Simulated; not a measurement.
Consider KBr, space group Pm-3m.

The structure is cubic, space group Pm-3m (No. 221). The conventional cell has a = 3.828 Å, b = 3.828 Å, c = 3.828 Å, α = 90.00°, β = 90.00°, γ = 90.00°. K has 8 Br at 3.32 Å nearest. Nearest to Br lie 8 K at 3.32 Å. Farther neighbours and most contacts between anions are not listed.

```
K Br
1.0
     3.82840    0.00000    0.00000
     0.00000    3.82840    0.00000
     0.00000    0.00000    3.82840
K Br
1 1
Cartesian
  0.0000 0.0000 0.0000
  1.9142 1.9142 1.9142
```

Level of theory: DFT LDA, scalar-relativistic, plane waves, PAW. Run with cutoff 420 eV, 10×10×10 k-mesh, Fermi-Dirac occupations, smearing width 0.026 eV, charge 0 e/cell, 2×2×2 q-mesh. Spin–orbit coupling is left out, which can shift and split bands of the heavier elements.

Give the Born charge (rows field, columns displacement) at this level of theory.

Neutrality makes the Born charges add up to zero. The most electronegative element, Br, alone carries negative charge. Mean Born charge (rows field, columns displacement): K1 1.19, Br2 -1.19 e.

Born charge (rows field, columns displacement) (e), principal values of the symmetric part by kind of site:

| atom | atoms with these values | low | middle | high | mean |
| --- | --- | --- | --- | --- | --- |
| K1 | 1 | 1.19 | 1.19 | 1.19 | 1.19 |
| Br2 | 1 | -1.19 | -1.19 | -1.19 | -1.19 |

In full for Br2:

```
-1.19  0.00  0.00
 0.00 -1.19  0.00
 0.00  0.00 -1.19
```

Wall times in the study that this comes from, which may hold more runs than are used here (LDA, KBr, 2 atoms, cutoff 420 eV), all on 4 threads of Arm Neoverse V1, shared host:

| run | charge | k-mesh | q-mesh | runs | wall time |
| --- | --- | --- | --- | --- | --- |
| SCF | -0.3 to +0.3 | 4×4×4 to 10×10×10 | – | 8 | 0.35 to 1.2 s each |
| cell relaxation | 0 to +0.12 | 6×6×6 to 10×10×10 | – | 4 | 0.84 to 4.8 s each |
| DFPT phonons | -0.3 to +0.3 | 10×10×10 | 2×2×2 | 7 | 30 to 36 s each |

[Launcher and loader lines and one remark on files are left out of these logs.]

[Logs are printed without paths, hosts, clocks, repeated set-up lines and the standing remarks that a program may print on its own settings, such as how far it seeks lower states.]

[Hosts, paths, dates, database ids (printed as entryN), source tags and the programs' standing remarks are cut or masked in the printed files.]
